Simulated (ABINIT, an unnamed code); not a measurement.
# RbH (Fm-3m): G0W0 with ABINIT, start to end, part 3 of 3

How does a plane-wave GW calculation on RbH (Fm-3m) run from the first input to the gap?

ABINIT 10.8.3.22 (patched build); LDA and many-body steps on it, plane waves. Known limits of the many-body steps: not at the basis limit; no spin-orbit coupling.

So far. Step 4 (Empty states on the mesh, 4×4×4 mesh, 46 bands): On this mesh the gap is 2.536 eV. Step 5 (Screening, 4×4×4 mesh, 42 bands, screening to 98 eV): Local fields lower ε∞ by 13 %.

The database entry behind the starting cell differs from later determinations by our own check (0.1 to 0.3 % short, probably kX units), so it need not match the best structure at ambient conditions.

## (6) Self-energy, 4×4×4 mesh, 42 bands, screening to 98 eV

The self-energy is evaluated for the states that the input lists, and the levels follow from it, in one-shot runs by the linearised quasiparticle equation.

This step: G0W0 on LDA, plane waves, norm-conserving pseudopotentials.

run.abi reads:

```
acell 3*1.0 Angstrom
rprim 
  0.000000000000 3.018500000000 3.018500000000
  3.018500000000 0.000000000000 3.018500000000
  3.018500000000 3.018500000000 0.000000000000
ntypat 2
znucl 37 1
natom 2
typat 1 2
xred 
  0.000000000000 0.000000000000 0.000000000000
  0.500000000000 0.500000000000 0.500000000000
pp_dirpath "pseudos"
pseudos "Rb.upf, H.upf"
ecut 31
ngkpt 4 4 4
nshiftk 1
shiftk 0 0 0
kptopt 1
chksymbreak 0
istwfk *1
occopt 1
irdwfk 1
optdriver 4
nband 42
gwcalctyp 0
ecutsigx 31
symsigma 1
nkptgw 2
kptgw 
  0.5000000000 0.0000000000 0.0000000000
  0.0000000000 0.0000000000 0.0000000000
bdgw 
  3 8
  2 9
ecuteps 3.6
irdscr 1
ppmodel 1
indata_prefix "in"
outdata_prefix "out"
tmpdata_prefix "tmp"
```

Run with:

```bash
abinit run.abi > log
```

Numbers of over 12 decimals in the logs are rounded to 6 here.

The program printed:

```text
.Version 10.8.3.22 of ABINIT. v10.8.2 released Aug 2026.

 Symmetries : space group Fm -3 m (#225); Bravais cF (face-center cubic)
[... echo of the input left out ...]
== DATASET  1 ==================================================================
-   mpi_nproc: 1, omp_nthreads: -1 (-1 if OMP is not activated)

--- !DatasetInfo
iteration_state: {dtset: 1, }
dimensions: {natom: 2, nkpt: 8, mband: 42, nsppol: 1, nspinor: 1, nspden: 1, mpw: 3119, }
cutoff_energies: {ecut:  31.0, pawecutdg:  -1.0, }
electrons: {nelect:   1.00000000E+01, charge:   0.00000000E+00, occopt:   1.00000000E+00, tsmear:   1.00000000E-02, }

 SIGMA: Calculation of the GW corrections

 Based on a program developped by R.W. Godby, V. Olevano, G. Onida, and L. Reining.
 Incorporated in ABINIT by V. Olevano, G.-M. Rignanese, and M. Torrent.
.Using double precision arithmetic ; gwpc =  8

[... cell and pseudopotentials left out ...]
--------------------------------------------------------------------------------

 ==== K-mesh for the wavefunctions ====
 Number of points in the irreducible wedge :     8
[... list of points left out ...]
 Together with 48 symmetry operations and time-reversal symmetry
 yields    64 points in the full Brillouin Zone.

 ==== Q-mesh for screening function ====
 Number of points in the irreducible wedge :     8
[... list of points left out ...]
 Together with 48 symmetry operations and time-reversal symmetry
 yields    64 points in the full Brillouin Zone.

 vcoul_init : cutoff-mode = AUXILIARY_FUNCTION
 q-points for optical limit:   1
     1)      0.000010    0.000020    0.000030
 setmesh: FFT mesh size selected  =    45x   45x   45
          total number of points  =        91125

 Number of electrons calculated from density =   10.0000; Expected =   10.0000
 average of density, n =  0.026940
 r_s =    2.0694
 omega_plasma =   15.8327 [eV]

 === KS Band Gaps ===
  >>>> For spin  1
   Minimum direct gap =   2.5356 [eV], located at k-point      :   0.5000  0.0000  0.0000
   Fundamental gap    =   2.5356 [eV], Top of valence bands at :   0.5000  0.0000  0.0000
                                       Bottom of conduction at :   0.5000  0.0000  0.0000
 SIGMA fundamental parameters:
 PLASMON POLE MODEL  1
 number of plane-waves for SigmaX                 3119
 number of plane-waves for SigmaC and W            113
 number of plane-waves for wavefunctions          3119
 number of bands                                    42
 number of independent spin polarizations            1
 number of spinorial components                      1
 number of k-points in IBZ                           8
 number of q-points in IBZ                           8
 number of symmetry operations                      48
 number of k-points in BZ                           64
 number of q-points in BZ                           64
 number of frequencies for dSigma/dE                 9
 frequency step for dSigma/dE [eV]                0.25
 number of omega for Sigma on real axis              0
 max omega for Sigma on real axis  [eV]           0.00
 zcut for avoiding poles [eV]                     0.10

 EPSILON^-1 parameters (SCR file):
 dimension of the eps^-1 matrix on file            113
 dimension of the eps^-1 matrix used               113
 number of plane-waves for wavefunctions          3119
 number of bands                                    42
 number of q-points in IBZ                           8
 number of frequencies                               2
 number of real frequencies                          1
 number of imag frequencies                          1

 matrix elements of self-energy operator (all in [eV])

 Perturbative Calculation

--- !SelfEnergy_ee
iteration_state: {dtset: 1, }
kpoint     : [   0.500,    0.000,    0.000, ]
spin       : 1
KS_gap     :    2.536
QP_gap     :    4.968
Delta_QP_KS:    2.432
data: !SigmaeeData |
     Band     E0 <VxcDFT>   SigX SigC(E0)      Z dSigC/dE  Sig(E)    E-E0       E
        3 -10.629 -15.147 -20.890   3.134   0.781  -0.281 -17.184  -2.036 -12.666
        4 -10.629 -15.147 -20.890   3.134   0.781  -0.281 -17.184  -2.036 -12.666
        5  -0.550 -10.050 -13.445   1.657   0.783  -0.277 -11.412  -1.361  -1.912
        6   1.985  -6.866  -2.799  -2.787   0.837  -0.195  -5.795   1.071   3.056
        7   5.472  -8.410  -3.519  -2.978   0.828  -0.207  -6.825   1.585   7.057
        8   5.472  -8.410  -3.519  -2.978   0.828  -0.207  -6.825   1.585   7.057

--- !SelfEnergy_ee
iteration_state: {dtset: 1, }
kpoint     : [   0.000,    0.000,    0.000, ]
spin       : 1
KS_gap     :    8.543
QP_gap     :   11.019
Delta_QP_KS:    2.476
data: !SigmaeeData |
     Band     E0 <VxcDFT>   SigX SigC(E0)      Z dSigC/dE  Sig(E)    E-E0       E
        2 -10.571 -15.220 -20.959   3.132   0.782  -0.279 -17.258  -2.037 -12.609
        3 -10.571 -15.220 -20.959   3.132   0.782  -0.279 -17.258  -2.037 -12.609
        4 -10.571 -15.220 -20.959   3.132   0.782  -0.279 -17.258  -2.037 -12.609
        5  -2.552  -8.347 -12.018   1.856   0.775  -0.290  -9.753  -1.406  -3.958
        6   5.991  -9.057  -4.545  -3.161   0.792  -0.263  -7.987   1.070   7.061
        7   6.044  -8.470  -3.307  -3.137   0.823  -0.214  -6.802   1.669   7.712
        8   6.044  -8.470  -3.307  -3.137   0.823  -0.214  -6.802   1.669   7.712
        9   6.044  -8.470  -3.307  -3.137   0.823  -0.214  -6.802   1.669   7.712

== END DATASET(S) ==============================================================
================================================================================

 -outvars: echo values of variables after computation  --------
           etotal      0.0000000000E+00
            nband          42
             nkpt           8
          spgroup         225
 [... the other variables as echoed above ...]

 Calculation completed.
```

Hardware: 1 MPI rank of Arm Neoverse V1, shared host.

This step gave:

```
G0W0 gap on the points computed              : 4.968 eV
starting gap on the mesh                     : 2.536 eV
k of the valence top                         : 0.5, 0, 0
k of the conduction bottom                   : 0.5, 0, 0
Z at the valence top                         : 0.783
Z at the conduction bottom                   : 0.837
least direct G0W0 gap on the computed points : 4.968 eV
```

The gap on the mesh goes from 2.54 eV to 4.97 eV, a correction of +2.43 eV.

Limits: finite bands, cutoff and mesh; no spin-orbit coupling. v1 is the top filled band, c1 the lowest empty one. Levels before and after the correction, in eV, zero at the valence-band top of each column:

```
           conduction bottom  valence top
Kohn-Sham               2.54         0.00
     G0W0               4.97         0.00
```

```
                     level  energy (eV)
Kohn-Sham  (0.5 0 0) v3-v2      -10.079
Kohn-Sham     (0.5 0 0) v1        0.000
Kohn-Sham     (0.5 0 0) c1        2.536
Kohn-Sham  (0.5 0 0) c2-c3        6.023
     G0W0  (0.5 0 0) v3-v2      -10.754
     G0W0     (0.5 0 0) v1        0.000
     G0W0     (0.5 0 0) c1        4.968
     G0W0  (0.5 0 0) c2-c3        8.969
```

## (8) What came out

| Item | Value |
| --- | --- |
| LDA gap | 2.54 eV, direct |
| G0W0 gap on the mesh | 4.97 eV |
| GW settings | 4×4×4 mesh, 42 bands, screening to 98 eV, Godby-Needs plasmon pole |
| known limits | not at the basis limit; no spin-orbit coupling |

What this shows: G0W0 moves the gap on the mesh from 2.54 eV to 4.97 eV (+2.43 eV), with Z of 0.78 and 0.84 at the edges. Local fields lower the RPA ε∞ on this mesh from 3.32 to 2.90. Only 2 of the mesh's irreducible points were corrected, so a valley elsewhere could overtake. Bands and cutoff are finite, so the gap is not at the basis limit. The miss can reach some tenths of an eV and take either sign; the mesh is an error of its own. In the G0W0 run levels were corrected at 2 k points alone, so a gap called «on the mesh» is the least over those, and an edge elsewhere would be missed. The many-body steps are scalar-relativistic: spin-orbit coupling is not in them.

[Paths, hosts, dates, memory and timing lines, banners, echoed tables and standing remarks are left out of the program output.]

[Logs are printed without paths, hosts, clocks, repeated set-up lines and the standing remarks that a program may print on its own settings, such as how far it seeks lower states.]

[Runs of the session that timed out or met a known fault of the program may be left out.]

[Hosts, paths, dates, database ids (printed as entryN), source tags and the programs' standing remarks are cut or masked in the printed files.]

[G0W0 gaps are taken among the corrected bands and points alone; a level outside them can change the order at an edge.]

[Where the unnamed code stands beside ABINIT at settings called matched, ABINIT's density can come from a denser mesh and the files from another edition; pairs whose starting gaps differed by over 0.03 eV were left out, so agreement reads better than it is.]
